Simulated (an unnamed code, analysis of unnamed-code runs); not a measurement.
# Migration in BaSnF6 (R-3): V_F hop (2.7 Å), charge +1, part 4 of 4

Wanted: path and barrier of a jump of F in BaSnF6 (R-3) at charge +1. The case: V_F hop (2.7 Å), in a cell of 64 host atoms with 1 F taken out.

unnamed code; plane-wave PAW DFT, PBEsol; nudged elastic band between two relaxed defect structures at fixed charge in a uniform background.

So far, barrier forward (eV): step 4 (nudged elastic band, charge +1) 0.0589.

## 5. Single point at the start point, PBEsol, denser k-mesh

Three single points on a mesh of more k-points (start, top, end) test the sampling. The start is shown; top and end are run alike.

This step: plane-wave PAW DFT, PBEsol; single point of a defect supercell on a structure of the PBEsol path.

File qp1.start.mesh/input.yaml:

```yaml
crystal:
  lattice:
    - [7.42103056, 4.28453396, 4.90544126]
    - [-7.42103056, 4.28453396, 4.90544126]
    - [0.0, -8.56906801, 4.90544117]
  atoms:
    - { symbol: Ba, position: [0.00818319, 0.00778545, -0.00312591] }
    - { symbol: Sn, position: [0.25538053, 0.25307758, 0.25223222] }
[... 4 atom lines left out ...]
    - { symbol: F, position: [0.37977922, 0.41805347, 0.22059226] }
[... 30 atom lines left out ...]
    - { symbol: F, position: [0.70474612, 0.38831393, 0.39631384] }
    - { symbol: F, position: [0.87557224, 0.41330956, 0.2124112] }
    - { symbol: F, position: [0.58418109, 0.2862852, 0.12264544] }
[... 5 atom lines left out ...]
    - { symbol: F, position: [0.71745737, 0.37127943, 0.91137013] }
[... 2 atom lines left out ...]
    - { symbol: Ba, position: [0.49073925, 0.49369991, -0.01239856] }
    - { symbol: Sn, position: [0.76221422, 0.77004163, 0.23932017] }
    - { symbol: F, position: [0.76623393, 0.61233431, 0.10078867] }
    - { symbol: F, position: [0.90866623, 0.7148673, 0.36278496] }
    - { symbol: F, position: [0.71276818, 0.86264527, 0.40844397] }
    - { symbol: F, position: [0.87819859, 0.93285844, 0.21075167] }
    - { symbol: F, position: [0.57529901, 0.76018903, 0.14474492] }
[... 7 atom lines left out ...]
    - { symbol: F, position: [0.58579491, 0.78833464, 0.63431218] }
total_charge: 1
basis:
  ecutwfc: 420
  xc_grid: 2
hamiltonian:
  xc: pbesol
kpoints:
  mp_grid: { grid: [2, 2, 2], shift: [0.5, 0.5, 0.5] }
scf:
  occupations: { method: fixed }
  max_iter: 150
output:
  forces: true
  eigenvalues: true
checkpoint:
  write: "../qp1.start.mesh.run"
  compress: false
  write_wavefunctions: false
  write_every: 100000
```

Started as:

```bash
dft run input.yaml --threads 8 --pin off --max-ram 26378MiB --backend cpu --events-out ev --progress --plain --runs-dir out
```

Numbers of over 12 decimals in the logs are rounded to 6 here.

The program printed:

```text
[...]
Crystal: 63 atoms, lattice volume = 935.830 Å³
Basis set: ecut = 420 eV, 18341 PW (Γ), exchange–correlation on 144×144×144 points (8 copies of the dense FFT grid, shifted against one another)
Bands: 323, of which v1, the nominal top of the filled ones, is band 260 counted from 1 (259 counted from 0)
Symmetry: 1 space group operations
[...]
k-points: 4 of 8 (time reversal used)
[...]
SCF iter   1: F=—  HF=-132189.156837 eV  |F-HF|=—  |Δ(HF+E_count)|=         —  Δρ=9.44e-3  dr2=6.11e-1  ethr=1.77e-3  ⟨swp⟩=4.8  Hψ=4733  notcnv=0  defer=228
[...]
SCF iter   3: F=—  HF=-132188.984219 eV  |F-HF|=—  |Δ(HF+E_count)|=   5.91e-3  Δρ=6.86e-4  dr2=8.34e-3  ethr=4.75e-6  ⟨swp⟩=2.0  Hψ=1645  notcnv=0  defer=156
[...]
Internal energy: -132188.982916 eV  (E = F + TS)
E sigma→0 (E₀):  -132188.982916 eV
Fermi energy:    3.271684 eV
[...]
--- Forces (eV/Å), atoms counted from 1 ---
  atom   1  Ba     0.00287652    -0.00259546     0.00061976
  atom   2  Sn     0.00000561    -0.00229818     0.00381764
  [... 35 atoms left out ...]
  atom  38  F      0.00205802     0.00286131    -0.00339930
  atom  39  F     -0.00219946     0.00280436    -0.00231450
  atom  40  F     -0.00210941     0.00430821    -0.00185992
  [... 5 atoms left out ...]
  atom  46  F     -0.00087833    -0.00381510     0.00212417
  [... 2 atoms left out ...]
  atom  49  Ba    -0.00097897    -0.00250615     0.00152261
  atom  50  Sn     0.00109252     0.00044161    -0.01150412
  atom  51  F     -0.00023978    -0.00311137     0.00273738
  atom  52  F      0.00209882     0.00553530    -0.00049154
  atom  53  F     -0.00756596     0.00024347     0.00426982
  [... 1 atom left out ...]
  atom  55  F      0.00193015     0.00762651     0.00074854
  [... 8 atoms left out ...]
  max |Σ_I F_I| component: 3.27e-5 eV/Å
--- Band table (eV) ---
[...]
[... further k-points left out ...]
[key lines of the parts left out:]
SCF converged after 9 iterations
Free energy (F): -132188.982916 eV
```

Elapsed: 39 s, on 8 threads of Arm Neoverse V1, shared host; peak memory 5.2 GiB; 5 min of CPU time.

Numbers from this step:

| Quantity | Value |
| --- | --- |
| free energy | -132188.9829 eV |

## 6. Barrier from single points, PBEsol, denser k-mesh

Analysis of the runs above: barrier from PBEsol single points on the PBEsol path.

It gives:

| Property | Result |
| --- | --- |
| barrier forward | 0.05901 eV |
| barrier backward | 0.05926 eV |
| end less start | -2.46e-4 eV |

This gives 0.059 eV against the band's 0.059 eV (backward 0.059 against 0.059 eV). This mesh holds only the band's own point and its sign variants, so it tests the average over those and no finer sampling.

## 7. Single point at the start point, LDA

Three single points with LDA show how much the barrier depends on that choice; lattice and path are kept. The start is shown; top and end are run alike.

This step: plane-wave PAW DFT, LDA; single point of a defect supercell on a structure of the PBEsol path.

qp1.start.lda/input.yaml, as its differences from qp1.start.mesh/input.yaml of step 5:

```diff
@@ -31,5 +31,5 @@
 hamiltonian:
-  xc: pbesol
+  xc: lda
 kpoints:
-  mp_grid: { grid: [2, 2, 2], shift: [0.5, 0.5, 0.5] }
+  mp_grid: { grid: [1, 1, 1], shift: [0.25, 0.25, 0.25] }
 scf:
@@ -41,3 +41,3 @@
 checkpoint:
-  write: "../qp1.start.mesh.run"
+  write: "../qp1.start.lda.run"
   compress: false
```

The program printed:

```text
[...]
Crystal: 63 atoms, lattice volume = 935.830 Å³
Basis set: ecut = 420 eV, 18341 PW (Γ), exchange–correlation on 144×144×144 points (8 copies of the dense FFT grid, shifted against one another)
Bands: 323, of which v1, the nominal top of the filled ones, is band 260 counted from 1 (259 counted from 0)
Symmetry: 1 space group operations
[...]
k-points: 1
[...]
SCF iter   1: F=—  HF=-130649.102437 eV  |F-HF|=—  |Δ(HF+E_count)|=         —  Δρ=1.45e-2  dr2=1.54e0  ethr=1.77e-3  ⟨swp⟩=4.0  Hψ=1223  notcnv=0  defer=56
[...]
SCF iter   9: F=-130648.653109 eV  HF=-130648.653109 eV  |F-HF|=1.34e-8  |Δ(HF+E_count)|=   3.26e-9  Δρ=2.18e-6  dr2=4.35e-8  ethr=1.92e-11  ⟨swp⟩=16.0  Hψ=1922  notcnv=0
SCF 1 converged in 9 iterations: F = -130648.653109 eV  dr2 = 4.35e-8
[...]
SCF converged after 9 iterations
Free energy (F): -130648.653109 eV
[...]
Internal energy: -130648.653109 eV  (E = F + TS)
E sigma→0 (E₀):  -130648.653109 eV
Fermi energy:    2.962112 eV
[...]
--- Forces (eV/Å), atoms counted from 1 ---
  atom   1  Ba     0.00082239     0.01500554     0.00615124
  atom   2  Sn     0.00174795    -0.01018308     0.00008896
  [... 35 atoms left out ...]
  atom  38  F      0.14019641     0.07819223    -0.10532466
  atom  39  F      0.03568905    -0.13056730    -0.10738614
  atom  40  F      0.14585126    -0.02344910     0.09108470
  [... 5 atoms left out ...]
  atom  46  F      0.09553366     0.10585972    -0.10082239
  [... 2 atoms left out ...]
  atom  49  Ba    -0.00698592     0.02709316    -0.02448844
  atom  50  Sn    -0.01005777     0.03453566     0.05929965
  atom  51  F     -0.11795948    -0.06270148     0.13386176
  atom  52  F     -0.15909261     0.06444401    -0.09427817
  atom  53  F      0.08016394     0.15469271    -0.09262429
  [... 1 atom left out ...]
  atom  55  F      0.15166779     0.02484027     0.13286278
  [... 8 atoms left out ...]
  max |Σ_I F_I| component: 1.13e-5 eV/Å
--- Band table (eV) ---
[...]
```

Run time: 10 s. Hardware: 8 threads; peak memory 1.8 GiB.

Numbers from this step:

```
free energy : -130648.6531 eV
```

## 8. Barrier from single points, LDA

Analysis of the runs above: barrier from LDA single points on the PBEsol path.

It gives:

```yaml
barrier_forward: 0.03011 eV
barrier_backward: 0.03180 eV
end_less_start: -0.001686 eV
```

This gives 0.030 eV against the band's 0.059 eV.

## 9. Single point at the top of the path, PBEsol

A single point at the top of the band gives the levels near the gap and the populations there.

This step: plane-wave PAW DFT, PBEsol; single point of a defect supercell on a structure of the PBEsol path.

File qp1.top.probe/input.yaml:

```yaml
crystal:
  lattice:
    - [7.42103056, 4.28453396, 4.90544126]
    - [-7.42103056, 4.28453396, 4.90544126]
    - [0.0, -8.56906801, 4.90544117]
  atoms:
    - { symbol: Ba, position: [0.00496273, 0.00313985, -0.0026622] }
    - { symbol: Sn, position: [0.2545684, 0.24902502, 0.25161268] }
[... 18 atom lines left out ...]
    - { symbol: F, position: [0.42626566, 0.70333622, 0.35672731] }
[... 16 atom lines left out ...]
    - { symbol: F, position: [0.71023251, 0.38574086, 0.39823089] }
    - { symbol: F, position: [0.88186202, 0.40998892, 0.20960079] }
    - { symbol: F, position: [0.58510855, 0.28160678, 0.12154498] }
[... 5 atom lines left out ...]
    - { symbol: F, position: [0.72180609, 0.37680509, 0.91496402] }
[... 2 atom lines left out ...]
    - { symbol: Ba, position: [0.48579614, 0.49091507, -0.01216466] }
    - { symbol: Sn, position: [0.74841333, 0.77305079, 0.25496379] }
    - { symbol: F, position: [0.70511015, 0.57989654, 0.17635132] }
    - { symbol: F, position: [0.91016698, 0.72960283, 0.36877405] }
    - { symbol: F, position: [0.7050016, 0.86980787, 0.4227653] }
    - { symbol: F, position: [0.87117516, 0.92256883, 0.20789914] }
    - { symbol: F, position: [0.58413685, 0.78948484, 0.13140458] }
[... 7 atom lines left out ...]
    - { symbol: F, position: [0.58304403, 0.78504422, 0.6333831] }
total_charge: 1
basis:
  ecutwfc: 420
  xc_grid: 2
hamiltonian:
  xc: pbesol
kpoints:
  mp_grid: { grid: [1, 1, 1], shift: [0.25, 0.25, 0.25] }
scf:
  occupations: { method: fixed }
  max_iter: 150
output:
  forces: true
  eigenvalues: true
  eigenstates: { localisation: true }
  populations: true
  write_density: true
  write_potential: true
  volumetric_format: npy
  elf: true
checkpoint:
  write: "../qp1.top.probe.run"
  compress: false
  write_wavefunctions: false
  write_every: 100000
```

The program printed:

```text
[...]
Crystal: 63 atoms, lattice volume = 935.830 Å³
Basis set: ecut = 420 eV, 18341 PW (Γ), exchange–correlation on 144×144×144 points (8 copies of the dense FFT grid, shifted against one another)
Bands: 323, of which v1, the nominal top of the filled ones, is band 260 counted from 1 (259 counted from 0)
Symmetry: 1 space group operations
[...]
k-points: 1
[...]
SCF iter   1: F=—  HF=-132189.091138 eV  |F-HF|=—  |Δ(HF+E_count)|=         —  Δρ=9.40e-3  dr2=6.02e-1  ethr=1.77e-3  ⟨swp⟩=5.0  Hψ=1169  notcnv=0  defer=59
[...]
SCF iter   9: F=-132188.918832 eV  HF=-132188.918832 eV  |F-HF|=3.76e-8  |Δ(HF+E_count)|=   9.43e-8  Δρ=1.51e-6  dr2=2.53e-8  ethr=1.92e-11  ⟨swp⟩=24.0  Hψ=3542  notcnv=0
SCF 1 converged in 9 iterations: F = -132188.918832 eV  dr2 = 2.53e-8
[...]
SCF converged after 9 iterations
Free energy (F): -132188.918832 eV
[...]
[... 5 atoms left out ...]
  atom  46  F      0.00106933    -0.00117250     0.00411961
  [... 2 atoms left out ...]
  atom  49  Ba    -0.00512072     0.00282053     0.00024528
  atom  50  Sn     0.01793403    -0.00424257    -0.02193505
  atom  51  F     -0.02306636     0.00345517     0.03013432
  atom  52  F      0.01293380    -0.00184003     0.00408572
  atom  53  F      0.00787906     0.00263161     0.00166780
  [... 1 atom left out ...]
  atom  55  F     -0.01305875     0.00512644    -0.01720570
  [... 8 atoms left out ...]
  max |Σ_I F_I| component: 4.86e-5 eV/Å
--- Band table (eV) ---
[...]
--- Löwdin populations: 63 sites ---
  site symbol       q [e]
     0     Ba      8.1751
     1     Sn     12.0500
  [... 35 atoms left out ...]
    37      F      7.5716
    38      F      7.5685
    39      F      7.5661
  [... 5 atoms left out ...]
    45      F      7.5655
  [... 2 atoms left out ...]
    48     Ba      8.1727
    49     Sn     12.0100
    50      F      7.5181
    51      F      7.5371
    52      F      7.5256
  [... 1 atom left out ...]
    54      F      7.5210
  [... 8 atoms left out ...]
  spilling = 0.005413 (of n_electrons = 520.000000)
[key lines of the parts left out:]
Fermi energy:    3.290008 eV
```

The job ended after 17 s (8 threads; peak memory 1.9 GiB).

This step gave:

- free energy: -132188.9188 eV

From eigenstates.tsv, first k-point; energies on the run's zero. The participation number counts the atoms that a state is spread over, of 63; bands count from 0.

| spin | band | energy (eV) | occupation | participation | largest share on | share |
| --- | --- | --- | --- | --- | --- | --- |
| both | 254 | 3.124 | 2.00 | 26.5 | F37 | 0.07 |
| both | 255 | 3.135 | 2.00 | 15.7 | F36 | 0.18 |
| both | 256 | 3.176 | 2.00 | 23.8 | F7 | 0.10 |
| both | 257 | 3.201 | 2.00 | 24.4 | F23 | 0.07 |
| both | 258 | 3.218 | 2.00 | 25.7 | F39 | 0.08 |
| both | 259 | 3.290 | 2.00 | 17.1 | F39 | 0.14 |
| both | 260 | 7.995 | 0.00 | 5.8 | Sn50 | 0.33 |
| both | 261 | 9.108 | 0.00 | 38.7 | Sn10 | 0.08 |
| both | 262 | 9.419 | 0.00 | 22.6 | Sn57 | 0.13 |
| both | 263 | 9.461 | 0.00 | 32.6 | Sn18 | 0.08 |
| both | 264 | 9.506 | 0.00 | 17.1 | Sn10 | 0.17 |

Under PBEsol at one point at (¼, ¼, ¼), the highest filled state is spread over 17 of 63 atoms, and the lowest empty one, 4.70 eV above it, is spread over 6 of 63 atoms.

Valence electrons by atom (Löwdin), nearest atoms first, with the excess over far atoms of the same element, which can also hold differences between inequivalent host sites (the log counts sites from 0):

| atom | distance from the centre (Å) | electrons | excess |
| --- | --- | --- | --- |
| F51 | 0.25 | 7.518 | -0.048 |
| Sn50 | 1.68 | 12.010 | -0.041 |
| F55 | 2.40 | 7.521 | -0.045 |
| F52 | 2.56 | 7.537 | -0.029 |
| F39 | 2.75 | 7.569 | 0.002 |
| Ba49 | 2.76 | 8.173 | -0.001 |
| F38 | 3.22 | 7.572 | 0.005 |
| F40 | 3.22 | 7.566 | 0.000 |

Electrostatic potential energy in the bc plane at fractional x = 0.710, through the centre, with atoms of Sn and F within 0.45 Å of it. With pseudopotentials it is smooth inside the atoms' cores, unlike the true potential.

Values in eV, 13 rows by 16 columns, each cell a mean:
```
 12  12  12  12  11  -9 -20   7  11  11  11  11  10 -16 -22   9
 12  11  10   6   3 -16 -18   9  12  11   9   4   1 -18 -12  11
 12   6   0  -6  -5  -4   8  12  12   8  -1  -5  -3  -5   8  12
 12   9  -4  -1   1  -5   8  12  12   8  -5   1   1  -4   9  12
 11   9   4  -3  -2   7  11  12  11   9   3  -3  -1   7  11  12
 11   7   7  10  11  12  12  11  11   6   4  10  11  11  12  11
 11  11  12  12  12  11   6  11  11  11  11  12  12   1  -5  10
 12  12  11  10  10 -13 -30  -1  11  11  10   9   6 -25 -27   7
 12   8   6  -1  -4  -8  -9   9  12  11   7  -3  -7  -9   2  11
 11   6  -3  -1   4  -7   8  12  10   0  -1  -7  10  -8   3  10
 11   9  -1  -7  -5  -1   9  11  -9 -31 -13  -8  -6  -4   7  11
 11   9   6   5   6  10  11  11   5  -5   6   6   6   9  11  11
 11   9  10  11  12  12  12  11  11  11  10  10  11  11  11  11
```
Columns run along b (9.9 Å; values clipped at the 3rd and 97th percentile), rows up along c (9.9 Å). Atoms in or near the plane, at fractional coordinates: Sn at (0.25, 0.24), F at (0.39, 0.40), Sn at (0.25, 0.75), F at (0.38, 0.91), Sn at (0.77, 0.25), F at (0.58, 0.18), F at (0.87, 0.42), Sn at (0.75, 0.75), F at (0.87, 0.92).

Valence density in the bc plane at fractional x = 0.710, through the centre, with atoms of Sn and F within 0.45 Å of it. It is the smooth field of the valence electrons, not physical close to the nuclei.

Ten steps, logarithmic in the rise over the least value, from '0' (0 e/Å³) to '9' (11 e/Å³), each cell a mean:
```
0001000024664200000001367641
0000000137996200000002589852
0011111247985200111112578741
0233322335542101222233455420
1244445653210012333467532100
1234468874100012334688741000
0122367863100001123688631000
0012245542100000123455321000
0123322221100001233322210000
0234421110000002454311100000
0234320000000002454210000000
0122100000111001232100123321
0000000012454200000001367742
0000000025897310000001489962
0011100136997310000012478741
0233222235764200000123445320
1344345654331000111256653100
1344458874210013443478863100
0122368863100136875478752100
0012246642100158985345431000
0122333321000147874222211000
0134421110000023431001100000
0234321000000001100000000000
0122210001221000000000123210
```
Columns run along b (9.9 Å), rows up along c (9.9 Å). Atoms in or near the plane, at fractional coordinates: Sn at (0.25, 0.24), F at (0.39, 0.40), Sn at (0.25, 0.75), F at (0.38, 0.91), Sn at (0.77, 0.25), F at (0.58, 0.18), F at (0.87, 0.42), Sn at (0.75, 0.75), F at (0.87, 0.92).

ELF in the bc plane at fractional x = 0.710, through the centre, with atoms of Sn and F within 0.45 Å of it. It is the smooth field of the valence electrons, not physical close to the nuclei.

Ten even steps from '0' (0.00) to '9' (0.81), each cell a mean:
```
0011100159998500000003799983
0000000289889610000004997995
0123200279899400221003798983
1477521136885103653112368740
2788422122321026763211222100
2676310012100025642100121000
1222120012000002211100120000
0001122221000000011222210000
0245421111000002455211110000
1588731011000015898410000000
1489730000000015898510000100
0256520001342002676300157740
0001000027998400122002799984
0000000169989720000004897895
0123200169779830000013798983
1577511137998510000112357640
3798522223553101221221122100
3786311012100037873210022000
1332220012100179996210121000
0001122121000399788222221000
0134321111000389997211210000
0478731010000158873001100000
0489841000000002320000000000
0256520003554100000000257630
```
Columns run along b (9.9 Å), rows up along c (9.9 Å). Atoms in or near the plane, at fractional coordinates: Sn at (0.25, 0.24), F at (0.39, 0.40), Sn at (0.25, 0.75), F at (0.38, 0.91), Sn at (0.77, 0.25), F at (0.58, 0.18), F at (0.87, 0.42), Sn at (0.75, 0.75), F at (0.87, 0.92).

The distance between the highest filled and the lowest empty level goes from 4.65 eV at the start to 4.70 eV at the top.

## 10. Outcome

```
barrier forward                                   : 0.06 eV
barrier backward                                  : 0.06 eV
end less start                                    : 0.00 eV
hop length                                        : 2.14 Å
band iterations, as the log counts them           : 6
barrier from single points, PBEsol, denser k-mesh : 0.06 eV
barrier from single points, LDA                   : 0.03 eV
```

**Reading.** The top of the band lies 0.06 eV above the start and 0.06 eV above the end. Across functionals on this path (PBEsol 0.059 and LDA 0.030 eV) the forward values spread by 0.029 eV. The order of the top as a saddle was not checked for all atoms, so a bent path could be lower. No image-charge correction is applied; it largely cancels along a path if the charge stays localised alike. Keep in mind: one k-point off the zone centre stands for the whole zone; spin–orbit coupling, which can matter with heavy atoms, is left out.

[Logs are printed without paths, hosts, clocks, repeated set-up lines and the standing remarks that a program may print on its own settings, such as how far it seeks lower states.]

[Hosts, paths, dates, database ids (printed as entryN), source tags and the programs' standing remarks are cut or masked in the printed files.]
